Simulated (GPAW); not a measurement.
# CrTe4Au: which magnetic order is lowest

Wanted: the moments of CrTe4Au and the energy of each order that was tried.

Program: GPAW 26.7.0. Level of theory: PBE with U = 3.5 eV on Cr d; plane waves with GPAW's PAW setups, scalar-relativistic. Results are calculated unless marked as measured.

This is a report of a sequence of runs, with most program output left out.

## (1) The structure

It takes space group P2/m (No. 10, monoclinic). Conventional cell: a = 5.608 Å, b = 4.042 Å, c = 7.573 Å, α = 90.00°, β = 91.10°, γ = 90.00°. Cr has 6 Te at 2.75 to 2.77 Å nearest. Nearest to Te lie 2 Au at 2.69 Å and 1 Cr at 2.75 Å. Nearest to Te lie 2 Cr at 2.77 Å and 1 Te at 2.85 Å and 1 Au at 3.32 Å. Nearest to Au lie 6 Te at 2.69 to 3.32 Å. Farther neighbours and most contacts between anions are not listed.

As a file:

```cif
data_structure
_symmetry_space_group_name_H-M 'P2/m'
_symmetry_Int_Tables_number 10
_cell_length_a 5.6079
_cell_length_b 4.0416
_cell_length_c 7.5731
_cell_angle_alpha 90.000
_cell_angle_beta 91.096
_cell_angle_gamma 90.000
_cell_volume 171.61
loop_
_atom_site_label
_atom_site_type_symbol
_atom_site_symmetry_multiplicity
_atom_site_Wyckoff_symbol
_atom_site_fract_x
_atom_site_fract_y
_atom_site_fract_z
_atom_site_occupancy
Cr1 Cr 1 f 0.00000 0.50000 0.50000 1
Te1 Te 2 n 0.78514 0.50000 0.17000 1
Te2 Te 2 m 0.70269 0.00000 0.61606 1
Au1 Au 1 a 0.00000 0.00000 0.00000 1
```

The cell comes from a database of computed structures and need not be the stable phase.

## (2) Order 1, typed as ferro +

Parallel moments need no larger cell; this start tests for a ferromagnetic state only. A Hubbard term is added for the open shell, at a value in common use.

order1.py reads:

```python
import json
import numpy as np
from ase import Atoms
from ase.parallel import paropen, parprint
from gpaw import GPAW

atoms = Atoms(['Cr', 'Te', 'Te', 'Te', 'Te', 'Au'],
    cell=[[5.60789917, 0.0, 0.0],
         [0.0, 4.04164281, 0.0],
         [-0.14487785, 0.0, 7.57168336]],
    scaled_positions=[[0.0, 0.5, 0.5],
         [0.78514469, 0.5, 0.16999537],
         [0.70268527, 0.0, 0.61605974],
         [0.21485531, 0.5, 0.83000463],
         [0.29731473, 0.0, 0.38394026],
         [0.0, 0.0, 0.0]],
    pbc=True,
    magmoms=[3.0, 0.0, 0.0, 0.0, 0.0, 0.0])
atoms.calc = GPAW(mode={'name': 'pw', 'ecut': 550},
    xc='PBE',
    kpts={'size': (6, 6, 6), 'gamma': True},
    occupations={'name': 'fermi-dirac', 'width': 0.05},
    convergence={'density': 1e-05, 'energy': 1e-05},
    maxiter=200,
    setups={'Cr': ':d,3.5'},
    symmetry={'tolerance': 1e-4},
    txt='order1.txt')
e = atoms.get_potential_energy(force_consistent=True)
res = {'free_energy': e, 'energy_sigma0': atoms.get_potential_energy(), 'fermi_energy': atoms.calc.get_fermi_level()}
res['moments'] = atoms.get_magnetic_moments().tolist()
res['total'] = atoms.get_magnetic_moment()
parprint('site moments (muB):', np.round(res['moments'], 3))
parprint(f"total moment: {res['total']:.3f} muB")
parprint(f'free energy: {e:.6f} eV')
atoms.calc.write('order1.gpw')
with paropen('results.json', 'w') as f:
    json.dump(res, f)
```

Run with:

```sh
OMP_NUM_THREADS=1 mpirun -n 4 gpaw python order1.py > order1.log
```

Run time: 2.2 min. Hardware: 4 MPI ranks of Intel Xeon Platinum 8488C (Sapphire Rapids), shared host; peak memory 1.5 GiB.

Spin moment in the augmentation sphere by atom:

```
atom  spin moment in the augmentation sphere (μB)
 Cr1                                         3.40
 Te2                                        -0.06
 Te3                                        -0.13
 Te4                                        -0.06
 Te5                                        -0.13
 Au6                                         0.00
```

Read from the output:

```yaml
magnetization: 3.073 μB
final_state: ferromagnetic
```

After 19 cycles the largest moment stands at 3.40 μB.

## (3) Start 2: antiferro q=(1/2,0,0) +-

An opposed order shows whether the pairs that it reverses prefer unlike signs.

The cell is doubled to 12 atoms to hold this order. Its mesh is chosen so that both cells sample the same points.

order2.py reads:

```python
import json
import numpy as np
from ase import Atoms
from ase.parallel import paropen, parprint
from gpaw import GPAW

atoms = Atoms(['Cr', 'Cr', 'Te', 'Te', 'Te', 'Te', 'Te', 'Te', 'Te', 'Te', 'Au', 'Au'],
    cell=[[11.21579835, 0.0, 0.0],
         [0.0, 4.04164281, 0.0],
         [-0.14487785, 0.0, 7.57168336]],
    scaled_positions=[[0.0, 0.5, 0.5],
         [0.5, 0.5, 0.5],
         [0.39257234, 0.5, 0.16999537],
         [0.89257234, 0.5, 0.16999537],
         [0.35134264, 0.0, 0.61605974],
         [0.85134264, 0.0, 0.61605974],
         [0.10742766, 0.5, 0.83000463],
         [0.60742765, 0.5, 0.83000463],
         [0.14865737, 0.0, 0.38394026],
         [0.64865737, 0.0, 0.38394026],
         [0.0, 0.0, 0.0],
         [0.5, 0.0, 0.0]],
    pbc=True,
    magmoms=[3.0, -3.0, 0.0, 0.0, 0.0, 0.0, 0.0, 0.0, 0.0, 0.0, 0.0, 0.0])
atoms.calc = GPAW(mode={'name': 'pw', 'ecut': 550},
    xc='PBE',
    kpts={'size': (3, 6, 6), 'gamma': True},
    occupations={'name': 'fermi-dirac', 'width': 0.05},
    convergence={'density': 1e-05, 'energy': 1e-05},
    maxiter=200,
    setups={'Cr': ':d,3.5'},
    symmetry={'tolerance': 1e-4},
    txt='order2.txt')
e = atoms.get_potential_energy(force_consistent=True)
res = {'free_energy': e, 'energy_sigma0': atoms.get_potential_energy(), 'fermi_energy': atoms.calc.get_fermi_level()}
res['moments'] = atoms.get_magnetic_moments().tolist()
res['total'] = atoms.get_magnetic_moment()
parprint('site moments (muB):', np.round(res['moments'], 3))
parprint(f"total moment: {res['total']:.3f} muB")
parprint(f'free energy: {e:.6f} eV')
atoms.calc.write('order2.gpw')
with paropen('results.json', 'w') as f:
    json.dump(res, f)
```

Run with:

```sh
OMP_NUM_THREADS=1 mpirun -n 4 gpaw python order2.py > order2.log
```

The job ended after 5.1 min (4 MPI ranks; peak memory 2.2 GiB; 20 min of CPU time).

Spin moment in the augmentation sphere by atom:

```
atom  spin moment in the augmentation sphere (μB)
 Cr1                                         3.43
 Cr2                                        -3.43
 Te3                                         0.06
 Te4                                        -0.06
 Te5                                         0.14
 Te6                                        -0.14
 Te7                                        -0.06
 Te8                                         0.06
 Te9                                        -0.14
Te10                                         0.14
Au11                                         0.00
Au12                                         0.00
```

Numbers from this step:

| Quantity | Value |
| --- | --- |
| magnetization | 0 μB |
| final state | antiferromagnetic |

It lies 47.8 meV a seeded atom under the first start, and its largest moment is 3.43 μB against 3.40 μB.

## (4) Run 3 (no spin polarisation)

This run holds no moments, which gives a state to set the others against.

nospin.py reads:

```python
import json
import numpy as np
from ase import Atoms
from ase.parallel import paropen, parprint
from gpaw import GPAW

atoms = Atoms(['Cr', 'Te', 'Te', 'Te', 'Te', 'Au'],
    cell=[[5.60789917, 0.0, 0.0],
         [0.0, 4.04164281, 0.0],
         [-0.14487785, 0.0, 7.57168336]],
    scaled_positions=[[0.0, 0.5, 0.5],
         [0.78514469, 0.5, 0.16999537],
         [0.70268527, 0.0, 0.61605974],
         [0.21485531, 0.5, 0.83000463],
         [0.29731473, 0.0, 0.38394026],
         [0.0, 0.0, 0.0]],
    pbc=True)
atoms.calc = GPAW(mode={'name': 'pw', 'ecut': 550},
    xc='PBE',
    kpts={'size': (6, 6, 6), 'gamma': True},
    occupations={'name': 'fermi-dirac', 'width': 0.05},
    convergence={'density': 1e-05, 'energy': 1e-05},
    maxiter=200,
    setups={'Cr': ':d,3.5'},
    symmetry={'tolerance': 1e-4},
    txt='nospin.txt')
e = atoms.get_potential_energy(force_consistent=True)
res = {'free_energy': e, 'energy_sigma0': atoms.get_potential_energy(), 'fermi_energy': atoms.calc.get_fermi_level()}
parprint(f'free energy: {e:.6f} eV')
atoms.calc.write('nospin.gpw')
with paropen('results.json', 'w') as f:
    json.dump(res, f)
```

Run with:

```sh
OMP_NUM_THREADS=1 mpirun -n 4 gpaw python nospin.py > nospin.log
```

Wall time 100 s (4 MPI ranks); peak memory 1.2 GiB.

Read from the output:

* final state: non-magnetic (no spin polarisation)

It lies 2971 meV a seeded atom over the first start.

## (5) The states side by side

These are free energies at a smearing of 0.05 eV, so its entropy term is in the differences. They are divided by the number of seeded atoms, so that cells of unlike size compare. Wavevectors q in the names are fractions of the reciprocal vectors of the first run's cell.

Orders:

```
                   start        final state  typed order kept  energy over the lowest (meV a seeded atom)  largest site moment (μB)  net moment (μB a primitive cell)  mesh matched  CPU time (s)
                 ferro +      ferromagnetic               yes                                       47.79                     3.395                             3.073           yes           517
antiferro q=(1/2,0,0) +-  antiferromagnetic               yes                                           0                     3.427                                 0           yes          1211
    no spin polarisation       non-magnetic                 -                                        3019                         0                                 0           yes           398
```

## (6) Summary of results

```yaml
lowest_state_found: antiferromagnetic (typed antiferro q=(1/2,0,0) +-)
largest_site_moment: 3.43 μB
next_state: ferromagnetic, 47.8 meV a seeded atom higher
run_without_spin_seeds_over_the_lowest: 3019 meV a seeded atom
```

The lowest state found is antiferromagnetic, reached from the start antiferro q=(1/2,0,0) +-, with moments up to 3.43 μB. The next state costs 48 meV a seeded atom. Under a U a spinless open shell is left with part-filled orbitals, which the U penalises, so its energy is no clean measure of what the moments gain. This is the lowest of 3 finished starts, no proof of the ground state.

[Logs and program files are shortened in this print: banners, set-up blocks, solver, clock and traceback lines can be left out without a mark of their own.]

[Logs are printed without paths, hosts, clocks, repeated set-up lines and the standing remarks that a program may print on its own settings, such as how far it seeks lower states.]

[Hosts, paths, dates, database ids (printed as entryN), source tags and the programs' standing remarks are cut or masked in the printed files.]

[Where a cell is said to come from a database of computed structures, the database is the Materials Project.]
